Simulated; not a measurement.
# Angle-resolved view of trilayer SnO

Aim: the bands that angle-resolved photoemission would see on trilayer SnO, and the vacuum level.

Program: an electronic-structure code. Level of theory: DFT, PBEsol, plane-wave PAW, default files, scalar-relativistic, in the first sound run; inputs show where later runs differ. Results are calculated unless marked as measured.

### Step 1. Starting point

The cell holds 12 atoms: 6 Sn and 6 O. Cell: a = 3.871 Å, b = 3.871 Å, c = 27.550 Å, α = 90.0°, β = 90.0°, γ = 90.0°. It derives from SnO. How the cell was made: sheets cut from a layered crystal; 3 sheets. Regions: L1, 1 atom (1 Sn); L2, 2 atoms (2 O); L3, 1 atom (1 Sn); mid, 4 atoms (2 Sn and 2 O); rest, 4 atoms (2 Sn and 2 O). Vacuum lies along c.

Coordinates:

```cif
data_structure
_symmetry_space_group_name_H-M 'P 1'
_symmetry_Int_Tables_number 1
_cell_length_a 3.8712
_cell_length_b 3.8712
_cell_length_c 27.5497
_cell_angle_alpha 90.000
_cell_angle_beta 90.000
_cell_angle_gamma 89.981
_cell_volume 412.87
loop_
_atom_site_label
_atom_site_type_symbol
_atom_site_fract_x
_atom_site_fract_y
_atom_site_fract_z
_atom_site_occupancy
Sn1 Sn 0.76345 0.76345 0.72776 1
O2 O 0.26194 0.76194 0.68552 1
O3 O 0.76194 0.26194 0.68552 1
Sn4 Sn 0.26345 0.26345 0.64327 1
Sn5 Sn 0.73655 0.73655 0.54225 1
O6 O 0.73806 0.23806 0.50000 1
O7 O 0.23806 0.73806 0.50000 1
Sn8 Sn 0.23655 0.23655 0.45775 1
Sn9 Sn 0.76345 0.76345 0.35673 1
O10 O 0.26194 0.76194 0.31448 1
O11 O 0.76194 0.26194 0.31448 1
Sn12 Sn 0.26345 0.26345 0.27224 1
```

### Step 2. Relaxation

The cut or typed positions aren't at rest, and spectra shift with geometry, so the relaxation comes first. A dispersion term is on, which sets the spacing of the sheets.

The input, input.yaml:

```yaml
crystal:
  lattice:
    - [3.871203202, 0.0, 0.0]
    - [0.001250165, 3.871203, 0.0]
    - [0.0, 0.0, 27.5496638434]
  atoms:
    - { symbol: Sn, position: [0.763453, 0.763453, 0.727764373] }
    - { symbol: O, position: [0.261944, 0.761944, 0.685518779] }
    - { symbol: O, position: [0.761944, 0.261944, 0.685518779] }
    - { symbol: Sn, position: [0.263453, 0.263453, 0.643273185] }
    - { symbol: Sn, position: [0.736547, 0.736547, 0.542245594] }
    - { symbol: O, position: [0.738056, 0.238056, 0.5] }
    - { symbol: O, position: [0.238056, 0.738056, 0.5] }
    - { symbol: Sn, position: [0.236547, 0.236547, 0.457754406] }
    - { symbol: Sn, position: [0.763453, 0.763453, 0.356726815] }
    - { symbol: O, position: [0.261944, 0.761944, 0.314481221] }
    - { symbol: O, position: [0.761944, 0.261944, 0.314481221] }
    - { symbol: Sn, position: [0.263453, 0.263453, 0.272235627] }
kpoints:
  mp_grid: { grid: [8, 8, 1] }
scf:
  occupations: { method: fermi_dirac, width: 0.05 }
  n_extra_bands: 11
hamiltonian:
  xc: pbesol
  pseudopotentials: { kind: paw }
  dispersion: d3bj
output:
  forces: true
  write_potential: true
  volumetric_format: []
relax:
  f_tol: 0.03
  max_steps: 45
```

Launch:

```
> dft run input.yaml --threads 4 --pin off --max-ram 14336MiB --backend cpu --events-out ev --progress --plain --runs-dir out
```

Numbers of over 12 decimals in the logs are rounded to 6 here.

Output:

```text
scf.n_extra_bands = 11 over 60 filled bands (N_el = 120.0): the run solves 71 bands
Engine: dft, aarch64-unknown-linux-gnu
Pseudopotentials: kind: paw
Pseudopotential: Sn, paw, valence charge 14, recommended cutoff 420 eV (normal), Sn.paw
Pseudopotential: O, paw, valence charge 6, recommended cutoff 420 eV (normal), O.paw
Functional definition: PBEsol
  exchange = pbesol_x
  correlation = pbesol_c
Crystal: 12 atoms, lattice volume = 412.865 Å³
Basis set: ecut = 420 eV, 8157 PW (Γ), exchange–correlation on 54×54×384 points (8 copies of the dense FFT grid, shifted against one another)
Bands: 71, of which v1, the nominal top of the filled ones, is band 60 counted from 1 (59 counted from 0)
Symmetry: 4 space group operations
Space group: Aem2 (ITA 39), of the structure as read, at distance tolerance 7.4e-5 Å
k-points: 21 of 64 (time reversal used)
Non-local potential: Sn, projectors of the file, l = 0: 2, l = 1: 2, l = 2: 2, l = 3: 2
Non-local potential: O, projectors of the file, l = 0: 2, l = 1: 2, l = 2: 1
PAW form: soft (Blöchl's): semilocal exchange-correlation on the pseudo side does not see the compensation charge
PAW frozen core: Sn, regenerated for the run's functional, and the local potential with it (the file was generated under x = pbe(κ = 0.804, μ = 0.219515), c = pbe(β = 0.066725))
PAW frozen core: O, regenerated for the run's functional, and the local potential with it (the file was generated under x = pbe(κ = 0.804, μ = 0.219515), c = pbe(β = 0.066725))
PAW one-centre angular grid: Sn, 590 points (default); XC on 64 Gauss nodes
PAW one-centre angular grid: O, 110 points (default); XC on 64 Gauss nodes
Initial density: superposition of atomic densities (neutral atoms: chi_scale 0, normalization atom), corrected by the library's trained network
Initial wavefunctions: pseudopotential atomic-orbital guess
Functional: x = pbesol(κ = 0.804, μ = 0.123457), c = pbesol(β = 0.046)
SCF iter   1: F=—  HF=-39065.779419 eV  |F-HF|=—  |Δ(HF+E_count)|=         —  Δρ=1.01e-2  dr2=3.98e-1  ethr=1.77e-3  ⟨swp⟩=7.1  Hψ=5859  notcnv=0  defer=1
preconditioner: auto → Resta (q_TF=auto, 2.221 Å⁻¹)  ε∞=2.3  [insulator: Δε(μ)=0.874 eV  Ē_g=17.368 eV  σ=0.050 eV  W_gap=1.00  n_scr=70 (ndim 8)  ℏωp=20.0 eV  f_vac=0.438  D(μ)=0.00/eV (n_scr^D=0)  ε∞_Penn≈2.3  vacuum switching on, ρ_ref=2.2e-2 e/Å³]
SCF iter   2: F=—  HF=-39065.728077 eV  |F-HF|=—  |Δ(HF+E_count)|=   5.13e-2  Δρ=5.79e-3  dr2=1.42e-1  ethr=3.31e-4  ⟨swp⟩=3.0  Hψ=2613  notcnv=0  defer=86
SCF iter   3: F=—  HF=-39065.698541 eV  |F-HF|=—  |Δ(HF+E_count)|=   2.95e-2  Δρ=8.37e-4  dr2=2.86e-3  ethr=1.18e-4  ⟨swp⟩=2.0  Hψ=2066  notcnv=0  defer=86
SCF iter   4: F=—  HF=-39065.699811 eV  |F-HF|=—  |Δ(HF+E_count)|=   1.27e-3  Δρ=3.94e-4  dr2=9.77e-4  ethr=2.38e-6  ⟨swp⟩=2.7  Hψ=2820  notcnv=0  defer=86
SCF iter   5: F=—  HF=-39065.699828 eV  |F-HF|=—  |Δ(HF+E_count)|=   1.70e-5  Δρ=1.62e-4  dr2=1.30e-4  ethr=8.14e-7  ⟨swp⟩=2.0  Hψ=1923  notcnv=0  defer=86
SCF iter   6: F=-39065.699871 eV  HF=-39065.699866 eV  |F-HF|=5.33e-6  |Δ(HF+E_count)|=   3.77e-5  Δρ=4.52e-5  dr2=1.22e-5  ethr=1.87e-8  ⟨swp⟩=11.0  Hψ=14243  notcnv=0
SCF 1 converged in 6 iterations: F = -39065.699871 eV  dr2 = 1.22e-5
  greatest PAW one-centre occupation: 0.994 electrons in one spin orbital (limit 2), on the Sn atom at site 0 (counted from 0), in its partial waves of l = 2
relax step   1: F+E_penalty+E_count = -39065.69987134 eV  Δ(F+E_penalty+E_count) = +0.000e0 eV  max|allowed force component| = 4.971e-1 eV/Å  Δτ_max = 0.0000 Å  (6 SCF iters, dr2 threshold 2.25e-5 eV, accepted)
Initial density: handed on by an earlier stage of this run
Initial wavefunctions: those handed on with the density
iter 1 solved again at ethr=2.97e-4 eV; its pass at ethr=3.10e-3 eV (dr2=3.56e-1 eV) is discarded
SCF iter   1: F=—  HF=-39065.925658 eV  |F-HF|=—  |Δ(HF+E_count)|=         —  Δρ=9.24e-3  dr2=3.58e-1  ethr=2.97e-4  ⟨swp⟩=1.7  Hψ=6027  notcnv=0  defer=85
preconditioner: auto → Resta (q_TF=auto, 2.221 Å⁻¹)  ε∞=2.3  [insulator: Δε(μ)=0.939 eV  Ē_g=17.626 eV  σ=0.050 eV  W_gap=1.00  n_scr=70 (ndim 8)  ℏωp=20.0 eV  f_vac=0.454  D(μ)=0.00/eV (n_scr^D=0)  ε∞_Penn≈2.3  vacuum switching on, ρ_ref=2.3e-2 e/Å³]
SCF iter   2: F=—  HF=-39065.828403 eV  |F-HF|=—  |Δ(HF+E_count)|=   9.73e-2  Δρ=4.70e-3  dr2=7.11e-2  ethr=2.97e-4  ⟨swp⟩=2.1  Hψ=2028  notcnv=0  defer=85
SCF iter   3: F=—  HF=-39065.817998 eV  |F-HF|=—  |Δ(HF+E_count)|=   1.04e-2  Δρ=2.68e-3  dr2=3.14e-2  ethr=5.92e-5  ⟨swp⟩=2.0  Hψ=2127  notcnv=0  defer=85
SCF iter   4: F=—  HF=-39065.813091 eV  |F-HF|=—  |Δ(HF+E_count)|=   4.91e-3  Δρ=8.62e-4  dr2=3.31e-3  ethr=2.62e-5  ⟨swp⟩=2.0  Hψ=2046  notcnv=0  defer=85
SCF iter   5: F=—  HF=-39065.812874 eV  |F-HF|=—  |Δ(HF+E_count)|=   2.17e-4  Δρ=2.11e-4  dr2=5.87e-4  ethr=2.76e-6  ⟨swp⟩=2.1  Hψ=2051  notcnv=0  defer=85
SCF iter   6: F=—  HF=-39065.812856 eV  |F-HF|=—  |Δ(HF+E_count)|=   1.86e-5  Δρ=8.00e-5  dr2=3.07e-5  ethr=4.89e-7  ⟨swp⟩=2.1  Hψ=1875  notcnv=0  defer=85
SCF iter   7: F=-39065.812861 eV  HF=-39065.812868 eV  |F-HF|=6.40e-6  |Δ(HF+E_count)|=   1.20e-5  Δρ=5.45e-5  dr2=1.21e-5  ethr=1.29e-8  ⟨swp⟩=13.0  Hψ=15688  notcnv=0
SCF 2 converged in 7 iterations: F = -39065.812861 eV  dr2 = 1.21e-5
  greatest PAW one-centre occupation: 0.994 electrons in one spin orbital (limit 2), on the Sn atom at site 11 (counted from 0), in its partial waves of l = 2
relax step   2: F+E_penalty+E_count = -39065.81286142 eV  Δ(F+E_penalty+E_count) = -1.130e-1 eV  max|allowed force component| = 3.186e-1 eV/Å  Δτ_max = 0.1909 Å  (7 SCF iters, dr2 threshold 1.54e-5 eV, accepted)
iter 1 solved again at ethr=4.12e-4 eV; its pass at ethr=3.10e-3 eV (dr2=4.94e-1 eV) is discarded
SCF iter   1: F=—  HF=-39066.064967 eV  |F-HF|=—  |Δ(HF+E_count)|=         —  Δρ=1.07e-2  dr2=4.95e-1  ethr=4.12e-4  ⟨swp⟩=1.3  Hψ=6624  notcnv=0  defer=86
preconditioner: auto → Resta (q_TF=auto, 2.221 Å⁻¹)  ε∞=2.3  [insulator: Δε(μ)=0.679 eV  Ē_g=17.600 eV  σ=0.050 eV  W_gap=1.00  n_scr=70 (ndim 8)  ℏωp=20.0 eV  f_vac=0.467  D(μ)=0.01/eV (n_scr^D=0)  ε∞_Penn≈2.3  vacuum switching on, ρ_ref=2.2e-2 e/Å³]
SCF iter   2: F=—  HF=-39065.940807 eV  |F-HF|=—  |Δ(HF+E_count)|=   1.24e-1  Δρ=5.53e-3  dr2=9.67e-2  ethr=4.12e-4  ⟨swp⟩=2.4  Hψ=2051  notcnv=0  defer=86
SCF iter   3: F=—  HF=-39065.929442 eV  |F-HF|=—  |Δ(HF+E_count)|=   1.14e-2  Δρ=3.57e-3  dr2=5.32e-2  ethr=8.06e-5  ⟨swp⟩=2.1  Hψ=2183  notcnv=0  defer=86
SCF iter   4: F=—  HF=-39065.920985 eV  |F-HF|=—  |Δ(HF+E_count)|=   8.46e-3  Δρ=1.08e-3  dr2=5.03e-3  ethr=4.44e-5  ⟨swp⟩=2.0  Hψ=2232  notcnv=0  defer=91
SCF iter   5: F=—  HF=-39065.920635 eV  |F-HF|=—  |Δ(HF+E_count)|=   3.49e-4  Δρ=3.31e-4  dr2=8.56e-4  ethr=4.19e-6  ⟨swp⟩=2.0  Hψ=1955  notcnv=0  defer=91
SCF iter   6: F=—  HF=-39065.920655 eV  |F-HF|=—  |Δ(HF+E_count)|=   1.92e-5  Δρ=1.49e-4  dr2=9.43e-5  ethr=7.14e-7  ⟨swp⟩=2.0  Hψ=1875  notcnv=0  defer=91
SCF iter   7: F=—  HF=-39065.920660 eV  |F-HF|=—  |Δ(HF+E_count)|=   5.43e-6  Δρ=5.06e-5  dr2=1.17e-5  ethr=7.86e-8  ⟨swp⟩=2.1  Hψ=2025  notcnv=0  defer=91
SCF iter   8: F=-39065.920665 eV  HF=-39065.920665 eV  |F-HF|=5.77e-7  |Δ(HF+E_count)|=   4.53e-6  Δρ=1.46e-5  dr2=1.04e-6  ethr=5.29e-9  ⟨swp⟩=12.4  Hψ=14510  notcnv=0
SCF 3 converged in 8 iterations: F = -39065.920665 eV  dr2 = 1.04e-6
  Residual-converged pass: ⟨swp⟩=1.0  Hψ=1575  notcnv=0  max |occ|·‖R‖ = 7.1e-9 eV (tolerance 1.0e-8 eV)  dr2=1.04e-6  dr2_onsite=3.36e-8  max |Δocc| = 9.0e-13
relax step   3: F+E_penalty+E_count = -39065.92066510 eV  Δ(F+E_penalty+E_count) = -1.078e-1 eV  max|allowed force component| = 7.070e-2 eV/Å  Δτ_max = 0.1928 Å  (8 SCF iters, dr2 threshold 6.34e-6 eV, accepted)
[...]
relax step   4: F+E_penalty+E_count = -39065.98151371 eV  Δ(F+E_penalty+E_count) = -6.085e-2 eV  max|allowed force component| = 4.916e-2 eV/Å  Δτ_max = 0.1930 Å  (9 SCF iters, accepted)
SCF iter   1: F=—  HF=-39066.014796 eV  |F-HF|=—  |Δ(HF+E_count)|=         —  Δρ=4.48e-3  dr2=8.45e-2  ethr=7.12e-4  ⟨swp⟩=4.1  Hψ=3851  notcnv=0  defer=90
preconditioner: auto → Resta (q_TF=auto, 2.221 Å⁻¹)  ε∞=2.3  [insulator: Δε(μ)=0.487 eV  Ē_g=17.644 eV  σ=0.050 eV  W_gap=0.98  n_scr=70 (ndim 8)  ℏωp=20.0 eV  f_vac=0.485  D(μ)=0.04/eV (n_scr^D=0)  ε∞_Penn≈2.3  vacuum switching on, ρ_ref=2.3e-2 e/Å³]
SCF iter   2: F=—  HF=-39065.992586 eV  |F-HF|=—  |Δ(HF+E_count)|=   2.22e-2  Δρ=2.22e-3  dr2=1.57e-2  ethr=7.04e-5  ⟨swp⟩=2.0  Hψ=2289  notcnv=0  defer=99
SCF iter   3: F=—  HF=-39065.989581 eV  |F-HF|=—  |Δ(HF+E_count)|=   3.01e-3  Δρ=9.09e-4  dr2=4.07e-3  ethr=1.31e-5  ⟨swp⟩=2.0  Hψ=1985  notcnv=0  defer=99
SCF iter   4: F=—  HF=-39065.989032 eV  |F-HF|=—  |Δ(HF+E_count)|=   5.48e-4  Δρ=2.62e-4  dr2=2.34e-4  ethr=3.39e-6  ⟨swp⟩=2.0  Hψ=1860  notcnv=0  defer=99
SCF iter   5: F=—  HF=-39065.989088 eV  |F-HF|=—  |Δ(HF+E_count)|=   5.56e-5  Δρ=1.89e-4  dr2=2.41e-4  ethr=1.95e-7  ⟨swp⟩=2.7  Hψ=2069  notcnv=0  defer=99
SCF iter   6: F=—  HF=-39065.989052 eV  |F-HF|=—  |Δ(HF+E_count)|=   3.63e-5  Δρ=3.06e-5  dr2=5.75e-6  ethr=1.95e-7  ⟨swp⟩=2.0  Hψ=1794  notcnv=0  defer=99
SCF iter   7: F=—  HF=-39065.988900 eV  |F-HF|=—  |Δ(HF+E_count)|=   1.52e-4  Δρ=3.13e-5  dr2=4.31e-6  ethr=4.79e-9  ⟨swp⟩=2.8  Hψ=2477  notcnv=0  defer=101
SCF iter   8: F=-39065.988899 eV  HF=-39065.988899 eV  |F-HF|=3.10e-8  |Δ(HF+E_count)|=   6.51e-7  Δρ=4.71e-6  dr2=8.42e-8  ethr=8.33e-11  ⟨swp⟩=10.0  Hψ=12752  notcnv=0
SCF 5 converged in 8 iterations: F = -39065.988899 eV  dr2 = 8.42e-8
relax step   5: F+E_penalty+E_count = -39065.98889911 eV  Δ(F+E_penalty+E_count) = -7.385e-3 eV  max|allowed force component| = 1.515e-2 eV/Å  Δτ_max = 0.0785 Å  (8 SCF iters, accepted)
NSCF: frozen V_eff on 21 k-points
the band table was solved once a step of the walk had ended and its energy, with any forces and stress, was formed, with the checks that follow a solve (8075 applications of the Hamiltonian). They found nothing against the state; the energy, forces and stress were not computed again (output.eigenvalues in the input reference)
WARN: The output density's exchange-correlation potential varies sharply where the density is thin. Do not read a vacuum level from v_tot or v_xc, or from such a field of the output density. On a cell that repeats whose density bears no net charge and no dipole along the vacuum's axis use v_es (v_loc + v_h of the components); under efield.dipole_correction with no amplitude use v_es + v_field, which holds any externa [...]
SCF converged after 8 iterations
Free energy (F): -39065.988899 eV
Harris-Foulkes:  -39065.988899 eV  (|F-HF|=3.10e-8)
Internal energy: -39065.988413 eV  (E = F + TS)
E sigma→0 (E₀):  -39065.988656 eV
Entropy (-TS):   -0.000486 eV (-0.040 meV/atom)
Fermi energy:    2.931697 eV
--- Per-component energies (eV) ---
  E_band       = -1384.157538
  E_kinetic    = 2167.289294
  E_local      = -115062.302457  (includes V_loc(G=0)·N_el)
  E_nonlocal   = 108.249458
  E_hartree    = 57441.047494
  E_xc         = -2712.288807
  E_vxc        = -1141.498063  (∫ρ·V_xc dr)
  E_paw        = -25302.349377  (= ΣΔE_a)
  E_vpaw       = -2338.015807  (= ΣTr[D̂ρ^β])
  E_aug_tail   = 0.014304  (compensation charges beyond the density's cutoff)
  E_ewald      = 44294.585144
  E_disp       = -2.154232  (pairwise vdW)
  E_core_change = 1.920766  (= ΣΔE_core)
  E_smearing   = -0.000486  (= −TS)
  E_closure    = -0.000000  (closes the sum)
  Σ components = -39065.988899   (vs F -39065.988899, Δ=0.00e0)
--- Forces (eV/Å), atoms counted from 1 ---
  atom   1  Sn    -0.00187686    -0.00187626     0.00374982
  atom   2  O      0.00204896     0.00367299     0.00128462
  atom   3  O      0.00367365     0.00204778     0.00128462
  atom   4  Sn    -0.00410031    -0.00409898    -0.01514630
  atom   5  Sn     0.00333018     0.00332911     0.00369889
  atom   6  O     -0.00307513    -0.00307414    -0.00000000
  atom   7  O     -0.00307513    -0.00307414     0.00000000
  atom   8  Sn     0.00333018     0.00332911    -0.00369889
  atom   9  Sn    -0.00410031    -0.00409898     0.01514630
  atom  10  O      0.00367365     0.00204778    -0.00128462
  atom  11  O      0.00204896     0.00367299    -0.00128462
  atom  12  Sn    -0.00187686    -0.00187626    -0.00374982
  max |Σ_I F_I| component: 9.87e-7 eV/Å
--- Band table (eV; the first three rows and the last of 21) ---
  k-point 0: bands = [... 56 lower, -0.2550, 1.4038, 2.1781, 2.6074, 4.3281, 4.3500, 4.5522, 4.9106, ... 7 higher]
  k-point 1: bands = [... 56 lower, 0.4195, 1.4342, 2.2486, 2.6481, 4.5394, 4.7169, 4.9034, 5.0058, ... 7 higher]
  k-point 2: bands = [... 56 lower, 0.9151, 1.4795, 2.0759, 2.3184, 4.4807, 5.1542, 5.5690, 5.6230, ... 7 higher]
  k-point 20: bands = [... 56 lower, 0.7312, 0.7343, 1.2379, 1.2380, 3.1492, 3.1494, 4.1462, 4.1463, ... 7 higher]
--- Relaxed structure (5 steps of the walk, 5 accepted, 0 SCFs on fresh bases) ---
  F+E_penalty+E_count = -39065.98889911 eV   max|allowed force component| = 1.515e-2 eV/Å
  atoms:
    - { symbol: Sn, position: [0.754331, 0.754331, 0.704935] }
    - { symbol: O, position: [0.254154, 0.754116, 0.663955] }
    - { symbol: O, position: [0.754116, 0.254154, 0.663955] }
    - { symbol: Sn, position: [0.254436, 0.254436, 0.622898] }
    - { symbol: Sn, position: [0.754053, 0.754053, 0.540583] }
    - { symbol: O, position: [0.754308, 0.254308, 0.500000] }
    - { symbol: O, position: [0.254308, 0.754308, 0.500000] }
    - { symbol: Sn, position: [0.254053, 0.254053, 0.459417] }
    - { symbol: Sn, position: [0.754436, 0.754436, 0.377102] }
    - { symbol: O, position: [0.254116, 0.754154, 0.336045] }
    - { symbol: O, position: [0.754154, 0.254116, 0.336045] }
    - { symbol: Sn, position: [0.254331, 0.254331, 0.295065] }
```

Run time: 84 s. Hardware: 4 threads of Arm Neoverse V1, shared host; peak memory 1.1 GiB; 5.5 min of CPU time.

Step by step:

```csv
step,energy less that of the first step (eV),largest force component (eV/Å)
1,0.0000,0.4971
2,-0.1130,0.3186
3,-0.2208,0.0707
4,-0.2816,0.0492
5,-0.2890,0.0151
```

Forces are held to the 4 operations that the run works with; a distortion that breaks them can't arise in this run.

The atoms that moved most (Å):

```csv
atom,dx,dy,dz,length
Sn1,-0.035,-0.035,-0.629,0.631
Sn12,-0.035,-0.035,0.629,0.631
O2,-0.030,-0.030,-0.594,0.596
O3,-0.030,-0.030,-0.594,0.596
O11,-0.030,-0.030,0.594,0.596
O10,-0.030,-0.030,0.594,0.596
Sn4,-0.035,-0.035,-0.561,0.563
Sn9,-0.035,-0.035,0.561,0.563
```

This step gave:

```
free energy                                                         : -39065.9889 eV
energy at zero smearing                                             : -39065.9887 eV
Fermi energy                                                        : 2.932 eV
symmetry operations                                                 : 4
gap on the k-mesh                                                   : 0.5010 eV
ionisation potential, upper face                                    : 4.497 eV
upper vacuum level less the lowest empty level (Kohn–Sham affinity) : 3.996 eV
ionisation potential, lower face                                    : 4.497 eV
```

The relaxation ends 24 meV an atom lower, with a largest force component of 0.015 eV/Å.

(Part 1 of 4 ends here.)

[Logs are printed without paths, hosts, clocks, repeated set-up lines and the standing remarks that a program may print on its own settings, such as how far it seeks lower states.]

[Hosts, paths, dates, database ids (printed as entryN), source tags and the programs' standing remarks are cut or masked in the printed files.]

[Maps of the electrostatic potential energy from the program leave out the sawtooth potential of an applied field or a dipole correction, so their vacuum need not be flat; work functions include it.]
